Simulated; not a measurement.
# In2Au (Fm-3m): heat capacity C_V against temperature, fitted and tested on a withheld row

The database entry behind the starting cell differs from later determinations by our own check (0.1 to 0.3 % short, probably kX units), so it need not match the best structure at ambient conditions.

System: In2Au (Fm-3m), 2 In and 1 Au in the cell. Cell as run: a = 4.623, b = 4.623, c = 4.623 Å, angles 60.0, 60.0, 60.0°, 3 atoms. From the study “Lattice dynamics of In2Au (Fm-3m)”.

Method: DFT PBEsol, scalar-relativistic, plane waves, PAW; PAW set soft_1. Settings shared by all rows: cutoff 420 eV, 12×12×12 k-mesh, 4×4×4 q-mesh, Methfessel-Paxton occupations, smearing width 0.2 eV, PAW set soft 1. The program's warnings: eigensolver not converged. The phonon runs are without spin polarisation, although the cell has an odd electron count. Spin-orbit coupling is left out, which can matter for the heavy elements here. A phonon run warned that its eigensolver left some bands unconverged in a pass. These are harmonic frequencies at zero temperature: anharmonic shifts, linewidths and thermal expansion are left out.

Harmonic thermodynamic functions per atom, from the density of states. Interpolated from a 4×4×4 q mesh.

The table, with one value held back:

```csv
temperature (K),heat capacity C_V (J/mol-atom/K)
0,0.00
50,13.99
100,21.06
200,23.86
300,24.45
400,?
500,24.76
600,24.82
700,24.85
800,24.87
900,24.89
1000,24.90
```

**Question.** What heat capacity C_V should the row at temperature = 400 K hold? Fit a suitable law to the other rows.

**Law.** At high temperature the harmonic heat capacity approaches 3R as C_V = 3R (1 − Θ²/20T² + b/T⁴), a parabola in 1/T², with Θ the second-moment Debye temperature. Only rows above 0.85 × 3R are used. In symbols, C_V = c0 + c1 w + c2 w², w = 10⁴/T², with heat capacity C_V in J/mol-atom/K.

**Fit.** Least squares on 8 rows gives c0 = 24.9437, c1 = -4.5499 and c2 = 0.8631.

```csv
temperature (K),w,computed,fit,computed − fit
200,0.25,23.86,23.860,0.000
300,0.11111,24.45,24.449,0.001
500,0.04,24.76,24.763,-0.003
600,0.027778,24.82,24.818,0.002
700,0.020408,24.85,24.851,-0.001
800,0.015625,24.87,24.873,-0.003
900,0.012346,24.89,24.888,0.002
1000,0.01,24.90,24.898,0.002
```

The intercept, 24.94, stands against 3R = 24.94 J/(mol K). From the linear term, Θ = √(−20 × 10⁴ c1 / c0) = 191 K.

**Prediction.** At temperature = 400 K, w = 0.0625, so the law predicts 24.663 J/mol-atom/K. The computed value is 24.66 J/mol-atom/K, within one unit of its last digit of the prediction. The row lies between fitted rows, so this is an interpolation. The miss is of the size of the rounding of the printed values.

Measured cost: 12 min on 4 threads of Arm Neoverse V2, shared host (DFPT phonons, PBEsol, In2Au, 3 atoms, k-mesh 12×12×12, cutoff 420 eV, q-mesh 4×4×4).

[Logs are printed without paths, hosts, clocks, repeated set-up lines and the standing remarks that a program may print on its own settings, such as how far it seeks lower states.]

[Hosts, paths, dates, database ids (printed as entryN), source tags and the programs' standing remarks are cut or masked in the printed files.]
